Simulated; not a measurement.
# Mg_Ga in GaN (P6_3mc), charge +1

Aim: the structure, spin and electronic states of Mg_Ga in GaN (P6_3mc) with charge +1. The model is a cell of 72 host atoms with 1 Ga taken out and 1 Mg put in.

Calculated with an electronic-structure code; plane-wave PAW DFT, r2SCAN; relaxation and single points of a defect supercell at fixed charge in a uniform background.

## 1. The structure

The cell holds 72 atoms: 35 Ga, 36 N and 1 Mg. Cell: a = 9.550 Å, b = 9.550 Å, c = 10.368 Å, α = 90.0°, β = 90.0°, γ = 120.0°. It derives from GaN (space group P6_3mc). Nearest the centre at fractional (0.444, 0.556, 0.500): Mg34 at 0.00 Å, N11 at 1.95 Å, N43 at 1.95 Å, N35 at 1.95 Å, N40 at 1.95 Å, Ga9 at 3.18 Å, Ga13 at 3.18 Å, Ga41 at 3.18 Å. The cell carries charge +1.

Structure file:

```xyz
72
Lattice="9.5498 0.0000 0.0000 -4.7749 8.2704 0.0000 0.0000 0.0000 10.3677" Properties=species:S:1:pos:R:3 pbc="T T T"
Ga    1.5916    0.9189    2.5873
Ga    0.0000    1.8379    5.1792
N     1.5916    0.9189    4.5405
N     0.0000    1.8379    1.9486
Ga    1.5916    0.9189    7.7711
Ga    0.0000    1.8379   10.3630
N     1.5916    0.9189    9.7243
N     0.0000    1.8379    7.1324
Ga    0.0000    3.6757    2.5873
Ga   -1.5916    4.5947    5.1792
N     0.0000    3.6757    4.5405
N    -1.5916    4.5947    1.9486
Ga    0.0000    3.6757    7.7711
Ga   -1.5916    4.5947   10.3630
N     0.0000    3.6757    9.7243
N    -1.5916    4.5947    7.1324
Ga   -1.5916    6.4325    2.5873
Ga   -3.1833    7.3515    5.1792
N    -1.5916    6.4325    4.5405
N    -3.1833    7.3515    1.9486
Ga   -1.5916    6.4325    7.7711
Ga   -3.1833    7.3515   10.3630
N    -1.5916    6.4325    9.7243
N    -3.1833    7.3515    7.1324
Ga    4.7749    0.9189    2.5873
Ga    3.1833    1.8379    5.1792
N     4.7749    0.9189    4.5405
N     3.1833    1.8379    1.9486
Ga    4.7749    0.9189    7.7711
Ga    3.1833    1.8379   10.3630
N     4.7749    0.9189    9.7243
N     3.1833    1.8379    7.1324
Ga    3.1833    3.6757    2.5873
Mg    1.5916    4.5947    5.1792
N     3.1833    3.6757    4.5405
N     1.5916    4.5947    1.9486
Ga    3.1833    3.6757    7.7711
Ga    1.5916    4.5947   10.3630
N     3.1833    3.6757    9.7243
N     1.5916    4.5947    7.1324
Ga    1.5916    6.4325    2.5873
Ga    0.0000    7.3515    5.1792
N     1.5916    6.4325    4.5405
N     0.0000    7.3515    1.9486
Ga    1.5916    6.4325    7.7711
Ga    0.0000    7.3515   10.3630
N     1.5916    6.4325    9.7243
N     0.0000    7.3515    7.1324
Ga    7.9582    0.9189    2.5873
Ga    6.3665    1.8379    5.1792
N     7.9582    0.9189    4.5405
N     6.3665    1.8379    1.9486
Ga    7.9582    0.9189    7.7711
Ga    6.3665    1.8379   10.3630
N     7.9582    0.9189    9.7243
N     6.3665    1.8379    7.1324
Ga    6.3665    3.6757    2.5873
Ga    4.7749    4.5947    5.1792
N     6.3665    3.6757    4.5405
N     4.7749    4.5947    1.9486
Ga    6.3665    3.6757    7.7711
Ga    4.7749    4.5947   10.3630
N     6.3665    3.6757    9.7243
N     4.7749    4.5947    7.1324
Ga    4.7749    6.4325    2.5873
Ga    3.1833    7.3515    5.1792
N     4.7749    6.4325    4.5405
N     3.1833    7.3515    1.9486
Ga    4.7749    6.4325    7.7711
Ga    3.1833    7.3515   10.3630
N     4.7749    6.4325    9.7243
N     3.1833    7.3515    7.1324
```

Known beforehand: the electronic dielectric constant, (5.83, 5.83, 6.02), and the static one, (10.10, 10.10, 11.19), computed on the host (DFPT, PBEsol, on the r2SCAN cell), and a cell off the functional's own equilibrium shifts the ionic part.

The cell's shortest repeat is 9.5 Å.

The run is spin-polarised, with the moment locked to 2 μB.

## 2. Relaxing the atoms, r2SCAN

Each atom starts 0.05 Å or so off its site in a random direction: a symmetric start keeps its symmetry, and would miss off-centre moves and Jahn–Teller distortions. Forces are taken at one point at (¼, ¼, ¼). The cell holds 1 electron fewer than the neutral one, with a uniform background that keeps it neutral on the whole. The moment is locked at 2 μB to get this spin state; other moments, where tried, are runs of their own.

Input file qp1_M2.relax/input.yaml:

```yaml
crystal:
  lattice:
    - [9.54981763, 0.0, 0.0]
    - [-4.77490882, 8.27038467, 0.0]
    - [0.0, 0.0, 10.36766323]
  atoms:
    - { symbol: Ga, position: [0.22222222, 0.11111111, 0.24955312] }
    - { symbol: Ga, position: [0.11111111, 0.22222222, 0.49955312] }
    - { symbol: "N", position: [0.22222222, 0.11111111, 0.43794688] }
    - { symbol: "N", position: [0.11111111, 0.22222222, 0.18794688] }
    - { symbol: Ga, position: [0.22222222, 0.11111111, 0.74955312] }
    - { symbol: Ga, position: [0.11111111, 0.22222222, 0.99955312] }
    - { symbol: "N", position: [0.22222222, 0.11111111, 0.93794688] }
    - { symbol: "N", position: [0.11111111, 0.22222222, 0.68794688] }
    - { symbol: Ga, position: [0.22222222, 0.44444444, 0.24955312] }
    - { symbol: Ga, position: [0.11111111, 0.55555556, 0.49955312] }
    - { symbol: "N", position: [0.22222222, 0.44444444, 0.43794688] }
    - { symbol: "N", position: [0.11111111, 0.55555556, 0.18794688] }
    - { symbol: Ga, position: [0.22222222, 0.44444444, 0.74955312] }
    - { symbol: Ga, position: [0.11111111, 0.55555556, 0.99955312] }
    - { symbol: "N", position: [0.22222222, 0.44444444, 0.93794688] }
    - { symbol: "N", position: [0.11111111, 0.55555556, 0.68794688] }
    - { symbol: Ga, position: [0.22222222, 0.77777778, 0.24955312] }
    - { symbol: Ga, position: [0.11111111, 0.88888889, 0.49955312] }
    - { symbol: "N", position: [0.22222222, 0.77777778, 0.43794688] }
    - { symbol: "N", position: [0.11111111, 0.88888889, 0.18794688] }
    - { symbol: Ga, position: [0.22222222, 0.77777778, 0.74955312] }
    - { symbol: Ga, position: [0.11111111, 0.88888889, 0.99955312] }
    - { symbol: "N", position: [0.22222222, 0.77777778, 0.93794688] }
    - { symbol: "N", position: [0.11111111, 0.88888889, 0.68794688] }
    - { symbol: Ga, position: [0.55555556, 0.11111111, 0.24955312] }
    - { symbol: Ga, position: [0.44444444, 0.22222222, 0.49955312] }
    - { symbol: "N", position: [0.55555556, 0.11111111, 0.43794688] }
    - { symbol: "N", position: [0.44444444, 0.22222222, 0.18794688] }
    - { symbol: Ga, position: [0.55555556, 0.11111111, 0.74955312] }
    - { symbol: Ga, position: [0.44444444, 0.22222222, 0.99955312] }
    - { symbol: "N", position: [0.55555556, 0.11111111, 0.93794688] }
    - { symbol: "N", position: [0.44444444, 0.22222222, 0.68794688] }
    - { symbol: Ga, position: [0.55555556, 0.44444444, 0.24955312] }
    - { symbol: Mg, position: [0.44444444, 0.55555556, 0.49955312] }
    - { symbol: "N", position: [0.55555556, 0.44444444, 0.43794688] }
    - { symbol: "N", position: [0.44444444, 0.55555556, 0.18794688] }
    - { symbol: Ga, position: [0.55555556, 0.44444444, 0.74955312] }
    - { symbol: Ga, position: [0.44444444, 0.55555556, 0.99955312] }
    - { symbol: "N", position: [0.55555556, 0.44444444, 0.93794688] }
    - { symbol: "N", position: [0.44444444, 0.55555556, 0.68794688] }
    - { symbol: Ga, position: [0.55555556, 0.77777778, 0.24955312] }
    - { symbol: Ga, position: [0.44444444, 0.88888889, 0.49955312] }
    - { symbol: "N", position: [0.55555556, 0.77777778, 0.43794688] }
    - { symbol: "N", position: [0.44444444, 0.88888889, 0.18794688] }
    - { symbol: Ga, position: [0.55555556, 0.77777778, 0.74955312] }
    - { symbol: Ga, position: [0.44444444, 0.88888889, 0.99955312] }
    - { symbol: "N", position: [0.55555556, 0.77777778, 0.93794688] }
    - { symbol: "N", position: [0.44444444, 0.88888889, 0.68794688] }
    - { symbol: Ga, position: [0.88888889, 0.11111111, 0.24955312] }
    - { symbol: Ga, position: [0.77777778, 0.22222222, 0.49955312] }
    - { symbol: "N", position: [0.88888889, 0.11111111, 0.43794688] }
    - { symbol: "N", position: [0.77777778, 0.22222222, 0.18794688] }
    - { symbol: Ga, position: [0.88888889, 0.11111111, 0.74955312] }
    - { symbol: Ga, position: [0.77777778, 0.22222222, 0.99955312] }
    - { symbol: "N", position: [0.88888889, 0.11111111, 0.93794688] }
    - { symbol: "N", position: [0.77777778, 0.22222222, 0.68794688] }
    - { symbol: Ga, position: [0.88888889, 0.44444444, 0.24955312] }
    - { symbol: Ga, position: [0.77777778, 0.55555556, 0.49955312] }
    - { symbol: "N", position: [0.88888889, 0.44444444, 0.43794688] }
    - { symbol: "N", position: [0.77777778, 0.55555556, 0.18794688] }
    - { symbol: Ga, position: [0.88888889, 0.44444444, 0.74955312] }
    - { symbol: Ga, position: [0.77777778, 0.55555556, 0.99955312] }
    - { symbol: "N", position: [0.88888889, 0.44444444, 0.93794688] }
    - { symbol: "N", position: [0.77777778, 0.55555556, 0.68794688] }
    - { symbol: Ga, position: [0.88888889, 0.77777778, 0.24955312] }
    - { symbol: Ga, position: [0.77777778, 0.88888889, 0.49955312] }
    - { symbol: "N", position: [0.88888889, 0.77777778, 0.43794688] }
    - { symbol: "N", position: [0.77777778, 0.88888889, 0.18794688] }
    - { symbol: Ga, position: [0.88888889, 0.77777778, 0.74955312] }
    - { symbol: Ga, position: [0.77777778, 0.88888889, 0.99955312] }
    - { symbol: "N", position: [0.88888889, 0.77777778, 0.93794688] }
    - { symbol: "N", position: [0.77777778, 0.88888889, 0.68794688] }
  host:
    repeats: [3, 3, 2]
    atoms:
      - { symbol: Ga, position: [0.66666667, 0.33333333, 0.49910624] }
      - { symbol: Ga, position: [0.33333333, 0.66666667, 0.99910624] }
      - { symbol: "N", position: [0.66666667, 0.33333333, 0.87589376] }
      - { symbol: "N", position: [0.33333333, 0.66666667, 0.37589376] }
total_charge: 1
basis:
  ecutwfc: 500
  xc_grid: 2
hamiltonian:
  xc: r2scan
  pseudopotentials: { kind: paw, paw: { folder: soft_1 } }
kpoints:
  mp_grid: { grid: [1, 1, 1], shift: [0.25, 0.25, 0.25] }
magnetization:
  spin_polarized: true
  initial_magnetization: 2
  spin_locking: { lock_magnetization: hard }
scf:
  occupations: { method: fixed }
  max_iter: 60
output:
  forces: true
  charged_corrections:
    epsilon: [5.83, 5.83, 6.02]
    static_epsilon: [10.1, 10.1, 11.19]
    defect_position: [0.444444, 0.555556, 0.499553]
relax:
  f_tol: 0.02
  max_steps: 80
  random_displacement: { amplitude: 0.05, seed: 2153 }
checkpoint:
  write: "../qp1_M2.relax.run"
  compress: false
  write_wavefunctions: true
  write_every: 100000
```

Launch:

```
$ dft run input.yaml --threads 8 --pin off --max-ram 15073MiB --backend cpu --events-out ev --progress --plain --runs-dir out
```

Numbers of over 12 decimals in the logs are rounded to 6 here.

Output:

```text
[... repeated set-up lines and file paths are left out, and long positions are rounded to six places ...]
Warning: This run holds its total moment fixed (magnetization.spin_locking.lock_magnetization: hard) and mixes its density by anderson or broyden (scf.mixing.algorithm, typed or taken by auto). [...]
Engine: dft, aarch64-unknown-linux-gnu
Pseudopotentials: kind: paw
Pseudopotential: Ga, paw, valence charge 13, recommended cutoff 500 eV (meta_gga), soft_1/Ga.paw
Pseudopotential: N, paw, valence charge 5, recommended cutoff 500 eV (meta_gga), soft_1/N.paw
Pseudopotential: Mg, paw, valence charge 10, recommended cutoff 500 eV (meta_gga), soft_1/Mg.paw
Functional definition: r2SCAN
  parameter k0 = 0.174
  parameter k1 = 0.065
  parameter a1 = 4.9479
  exchange = r2scan_x(k0 = k0, k1 = k1, a1 = a1)
  correlation = r2scan_c
Crystal: 72 atoms, lattice volume = 818.845 Å³
Basis set: ecut = 500 eV, 20899 PW (Γ), exchange–correlation on 144×144×160 points (8 copies of the dense FFT grid, shifted against one another)
Bands: 395, of which v1, the nominal top of the filled ones, is band 322 counted from 1 (321 counted from 0)
Symmetry: 1 space group operations
k-points: 1
Non-local potential: Ga, projectors of the file, l = 0: 2, l = 1: 2, l = 2: 3, l = 3: 1
Non-local potential: N, projectors of the file, l = 0: 2, l = 1: 2, l = 2: 1
Non-local potential: Mg, projectors of the file, l = 0: 3, l = 1: 2, l = 2: 1
PAW form: soft (Blöchl's): semilocal exchange-correlation on the pseudo side does not see the compensation charge
PAW frozen core: Ga, regenerated for the run's functional (the file was generated under x = pbe(κ = 0.804, μ = 0.219515), c = pbe(β = 0.066725))
PAW frozen core: N, regenerated for the run's functional (the file was generated under x = pbe(κ = 0.804, μ = 0.219515), c = pbe(β = 0.066725))
PAW frozen core: Mg, regenerated for the run's functional (the file was generated under x = pbe(κ = 0.804, μ = 0.219515), c = pbe(β = 0.066725))
PAW one-centre angular grid: Ga, 590 points (default); XC on 160 Gauss nodes
PAW one-centre angular grid: N, 302 points (default); XC on 160 Gauss nodes
PAW one-centre angular grid: Mg, 302 points (default); XC on 224 Gauss nodes
Initial density: superposition of atomic densities (chi_scale 0.1, normalization cell, long waves kept (reshape's long-wave potential 0.11 eV rms))
Starting moments: Σ|m| = 2 μB on 72 of 72 sites
Initial wavefunctions: pseudopotential atomic-orbital guess
Functional: x = r2scan, c = r2scan; τ floored in thin density (d = 2e-4 eV/Å³)
SCF iter   1: F=—  HF=-148512.303088 eV  |F-HF|=—  |Δ(HF+E_count)|=         —  Δρ=5.99e-2 (↑5.88e-2 ↓5.99e-2)  dr2=9.16e1  dr2_τ=2.47e0  dr2_m=9.18e-2  M=2.000 μB ∫|m|=2.047 μB  β_m=1.20  ethr=3.10e-3  ⟨swp⟩=4.0  Hψ=2078  notcnv=0  defer=136
preconditioner: auto → Resta (q_TF=auto, 2.621 Å⁻¹)  ε∞=4.4  [insulator: Δε(μ)=0.171 eV  Ē_g=17.851 eV  n_scr=236 (ndim 8)  ℏωp=32.7 eV  f_vac=0.000  ε∞_Penn≈4.4]
spin=Collinear: Resta preconditioning applied to the charge; magnetization (m = ρ↑ − ρ↓) channel mixes plain (no charge-response kernel on spin).
SCF iter   2: F=—  HF=-148496.649639 eV  |F-HF|=—  |Δ(HF+E_count)|=    1.57e1  Δρ=3.82e-2 (↑3.82e-2 ↓3.72e-2)  dr2=3.29e1  dr2_τ=1.31e-1  dr2_m=1.11e-2  M=2.000 μB ∫|m|=2.377 μB  β_m=1.20  ethr=3.10e-3  ⟨swp⟩=2.0  Hψ=1476  notcnv=0  defer=140  κ⁻¹=1.0e0(r=1)
SCF iter   3: F=—  HF=-148493.725965 eV  |F-HF|=—  |Δ(HF+E_count)|=    2.92e0  Δρ=1.80e-2 (↑1.66e-2 ↓1.80e-2)  dr2=5.67e0  dr2_τ=3.37e-2  dr2_m=3.53e-2  M=2.000 μB ∫|m|=2.560 μB  β_m=1.20  ethr=3.10e-3  ⟨swp⟩=2.0  Hψ=1294  notcnv=0  defer=138  κ⁻¹=7.8e-2(r=2)
SCF iter   4: F=—  HF=-148493.499666 eV  |F-HF|=—  |Δ(HF+E_count)|=   2.26e-1  Δρ=1.01e-2 (↑1.01e-2 ↓9.70e-3)  dr2=1.90e0  dr2_τ=1.85e-2  dr2_m=4.91e-3  M=2.000 μB ∫|m|=2.447 μB  β_m=1.20  ethr=8.81e-4  ⟨swp⟩=2.0  Hψ=872  notcnv=0  defer=139  κ⁻¹=2.3e-2(r=3)
SCF iter   5: F=—  HF=-148493.462524 eV  |F-HF|=—  |Δ(HF+E_count)|=   3.71e-2  Δρ=5.04e-3 (↑3.45e-3 ↓5.04e-3)  dr2=5.92e-1  dr2_τ=5.46e-3  dr2_m=1.94e-2  M=2.000 μB ∫|m|=2.417 μB  β_m=1.20  ethr=2.96e-4  ⟨swp⟩=2.0  Hψ=703  notcnv=0  defer=142  κ⁻¹=1.9e-3(r=4)
SCF iter   6: F=—  HF=-148493.461003 eV  |F-HF|=—  |Δ(HF+E_count)|=   1.52e-3  Δρ=2.79e-3 (↑2.60e-3 ↓2.79e-3)  dr2=1.61e-1  dr2_τ=2.83e-3  dr2_m=4.86e-3  M=2.000 μB ∫|m|=2.430 μB  β_m=1.20  ethr=9.19e-5  ⟨swp⟩=2.5  Hψ=1233  notcnv=0  defer=142  κ⁻¹=1.6e-3(r=5)
SCF iter   7: F=—  HF=-148493.492301 eV  |F-HF|=—  |Δ(HF+E_count)|=   3.13e-2  Δρ=1.64e-3 (↑1.64e-3 ↓1.59e-3)  dr2=4.17e-2  dr2_τ=3.19e-4  dr2_m=8.76e-4  M=2.000 μB ∫|m|=2.430 μB  β_m=1.20  ethr=2.49e-5  ⟨swp⟩=2.0  Hψ=1232  notcnv=0  defer=142  κ⁻¹=2.7e-4(r=6)
SCF iter   8: F=—  HF=-148493.506837 eV  |F-HF|=—  |Δ(HF+E_count)|=   1.45e-2  Δρ=1.12e-3 (↑9.51e-4 ↓1.12e-3)  dr2=1.56e-2  dr2_τ=7.62e-5  dr2_m=1.35e-4  M=2.000 μB ∫|m|=2.433 μB  β_m=1.20  ethr=6.48e-6  ⟨swp⟩=2.0  Hψ=951  notcnv=0  defer=142  κ⁻¹=1.4e-4(r=7)
SCF iter   9: F=—  HF=-148493.513137 eV  |F-HF|=—  |Δ(HF+E_count)|=   6.30e-3  Δρ=1.98e-4 (↑1.98e-4 ↓1.98e-4)  dr2=8.55e-4  dr2_τ=1.29e-5  dr2_m=5.18e-5  M=2.000 μB ∫|m|=2.437 μB  β_m=1.20  ethr=2.42e-6  ⟨swp⟩=2.0  Hψ=1234  notcnv=0  defer=142  κ⁻¹=1.5e-5(r=8)
[...]
relax step   6: F+E_penalty+E_count = -148495.48488356 eV  Δ(F+E_penalty+E_count) = -8.993e-9 eV  max|allowed force component| = 6.694e-3 eV/Å  Δτ_max = 0.0000 Å  (2 SCF iters, accepted)
NSCF: frozen V_eff on 1 k-points
the band table was solved once a step of the walk had ended and its energy, with any forces and stress, was formed, with the checks that follow a solve (2962 applications of the Hamiltonian). They found nothing against the state; [...]
iter 1 solved again at ethr=1.37e-12 eV; its pass at ethr=3.10e-3 eV (dr2=8.80e-9 eV) is discarded
SCF iter   1: F=—  HF=-148495.484884 eV  |F-HF|=—  |Δ(HF+E_count)|=         —  Δρ=5.77e-7 (↑5.77e-7 ↓5.68e-7)  dr2=8.84e-9  dr2_τ=1.15e-10  dr2_m=5.57e-11  M=2.000 μB ∫|m|=2.427 μB  β_m=1.20  ethr=1.37e-12  ⟨swp⟩=2.0  Hψ=2810  notcnv=0
SCF iter   2: F=-148495.484884 eV  HF=-148495.484884 eV  |F-HF|=7.10e-9  |Δ(HF+E_count)|=   6.69e-9  Δρ=4.54e-7 (↑4.39e-7 ↓4.54e-7)  dr2=4.87e-9  dr2_τ=5.94e-11  dr2_m=4.36e-11  M=2.000 μB ∫|m|=2.427 μB  ethr=1.37e-12  ⟨swp⟩=2.0  Hψ=1442  notcnv=0
SCF 7 converged in 2 iterations: F = -148495.484884 eV  dr2 = 4.87e-9
NSCF: frozen V_eff on 1 k-points
the band table was solved once a step of the walk had ended and its energy, with any forces and stress, was formed, with the checks that follow a solve (2237 applications of the Hamiltonian). They found nothing against the state; [...]
SCF converged after 2 iterations
Stability not checked: this state was not tested for a lower state beside it, because the mixer in use, unlike msr1, does not test its closes by its own steps (another_mixer; see scf.mixing.algorithm and scf.lower_state_search)
Magnetization: 2.0000 μB (323.0000 up, 321.0000 down)
Absolute magnetization: 2.4277 μB (∫|ρ↑−ρ↓|, with the PAW one-centre terms)
Spin contamination: 0.0051 ħ² per cell (⟨S²⟩ above its minimum at these occupations)
Per-site moments (μB) at R_I (Å): [(0.000873402, 0.801640), (0.00161846, 0.787468), (0.037159, 0.801803), [... 69 left out ...]
Free energy (F): -148495.484884 eV
Harris-Foulkes:  -148495.484884 eV  (|F-HF|=7.10e-9)
Internal energy: -148495.484884 eV  (E = F + TS)
E sigma→0 (E₀):  -148495.484884 eV
Fermi energy:    8.984976 (↑ 8.984976, ↓ 8.929143) eV
--- Per-component energies (eV) ---
  E_band       = -889.828043
  E_kinetic    = 8599.020415
  E_local      = -51468.825937  (includes V_loc(G=0)·N_el)
  E_nonlocal   = -1626.352330
  E_hartree    = 32118.367526
  E_xc         = -4129.531376
  E_vxc        = -5007.268395  (∫ρ·V_xc dr)
  E_paw        = -75379.603046  (= ΣΔE_a)
  E_vpaw       = -15896.984972  (= ΣTr[D̂ρ^β])
  E_aug_tail   = 0.000833  (compensation charges beyond the density's cutoff)
  E_vtau       = 273.847812  (kinetic-family band-sum trace: ∫τ·v_τ [+ j·A + Jᵃ·Aᵃ] dr)
  E_ewald      = -56584.613140
  E_core_change = -23.947828  (= ΣΔE_core)
  E_smearing   = -0.000000  (= −TS)
  E_closure    = 0.000000  (closes the sum)
  E_deformation_potential = 18.021150  (in the stress; not in F)
  Σ components = -148495.484884   (vs F -148495.484884, Δ=0.00e0)
--- Forces (eV/Å), atoms counted from 1 ---
  atom   1  Ga     0.00009159     0.00178934    -0.00182587
  atom   2  Ga     0.00209308    -0.00344362    -0.00220985
  [... 6 atoms left out ...]
  atom   9  Ga    -0.00389966     0.00080698    -0.00249518
  [... 1 atom left out ...]
  atom  11  N     -0.00276259     0.00269941    -0.00124657
  [... 1 atom left out ...]
  atom  13  Ga     0.00259002     0.00039941     0.00259439
  [... 19 atoms left out ...]
  atom  33  Ga    -0.00133011     0.00044547    -0.00120990
  atom  34  Mg     0.00065686    -0.00132583     0.00456723
  atom  35  N      0.00300310     0.00028705    -0.00654467
  [... 4 atoms left out ...]
  atom  40  N      0.00028524     0.00131885    -0.00300963
  atom  41  Ga    -0.00171264    -0.00120246     0.00169410
  [... 1 atom left out ...]
  atom  43  N     -0.00385341     0.00345767    -0.00569325
  [... 1 atom left out ...]
  atom  45  Ga     0.00123835    -0.00569913    -0.00069251
  [... 27 atoms left out ...]
  max |Σ_I F_I| component: 1.11e-2 eV/Å
--- Charged-cell corrections in eV (Makov–Payne, q = +1.000 e, ε = [10.100, 10.100, 11.190]) ---
  F (periodic)     = -148495.484884  (uncorrected; the corrections below are reported, never added to it)
  E_corr1          = +0.209877  (monopole, q²α_M/2ε̄L, of the cell on which ε is isotropic)
  F Makov-Payne    = -148495.275007  (F + E_corr1; no measured alignment; for a localised charge, not one spread in a band: unchecked)
  no potential alignment in this run, which stands beside a crystal: run the host's input off dft write-host-input, and read the two finished runs by dft place-levels (neither reads a slab, a wire or a sheet, whose cell leaves a vacuum)
--- Band table (eV) ---
  k-point 0 ↑: bands = ["-66.2975", "-31.4258", "-31.4159", "-31.4070", [... 387 left out ...] "18.4759", "18.5650", "18.8171", "18.8691"]
  k-point 0 ↓: bands = ["-66.2937", "-31.4186", "-31.4079", "-31.4021", [... 387 left out ...] "18.5221", "18.6116", "18.8314", "18.8943"]
--- Relaxed structure (6 steps of the walk, 6 accepted, 0 SCFs on fresh bases) ---
  F+E_penalty+E_count = -148495.48488356 eV   max|allowed force component| = 6.694e-3 eV/Å
  atoms:
    - { symbol: Ga, position: [0.221831, 0.110598, 0.249390] }
    - { symbol: Ga, position: [0.110040, 0.223303, 0.499300] }
    [... 6 atoms left out ...]
    - { symbol: Ga, position: [0.219684, 0.442436, 0.250139] }
    [... 1 atom left out ...]
    - { symbol: N, position: [0.211314, 0.439488, 0.435074] }
    [... 1 atom left out ...]
    - { symbol: Ga, position: [0.222279, 0.444108, 0.749776] }
    [... 19 atoms left out ...]
    - { symbol: Ga, position: [0.556217, 0.442797, 0.249160] }
    - { symbol: Mg, position: [0.443072, 0.555681, 0.498283] }
    - { symbol: N, position: [0.561354, 0.438740, 0.434899] }
    [... 4 atoms left out ...]
    - { symbol: N, position: [0.444799, 0.555623, 0.696792] }
    - { symbol: Ga, position: [0.556534, 0.778530, 0.249816] }
    [... 1 atom left out ...]
    - { symbol: N, position: [0.560566, 0.788839, 0.435294] }
    [... 1 atom left out ...]
    - { symbol: Ga, position: [0.555798, 0.777312, 0.750363] }
    [... 27 atoms left out ...]
```

It took 4.7 min on 8 threads of Arm Neoverse V1, shared host; peak memory 5 GiB; 36 min of CPU time.

(Part 1 of 2 ends here.)

[Logs are printed without paths, hosts, clocks, repeated set-up lines and the standing remarks that a program may print on its own settings, such as how far it seeks lower states.]

[Hosts, paths, dates, database ids (printed as entryN), source tags and the programs' standing remarks are cut or masked in the printed files.]

[A defect's name tells the site on which it was built; relaxed atoms can leave that site.]

[For some hosts the program warned that the k-mesh of the response run may be too coarse for force constants and the static dielectric constant; such warnings are not shown here.]
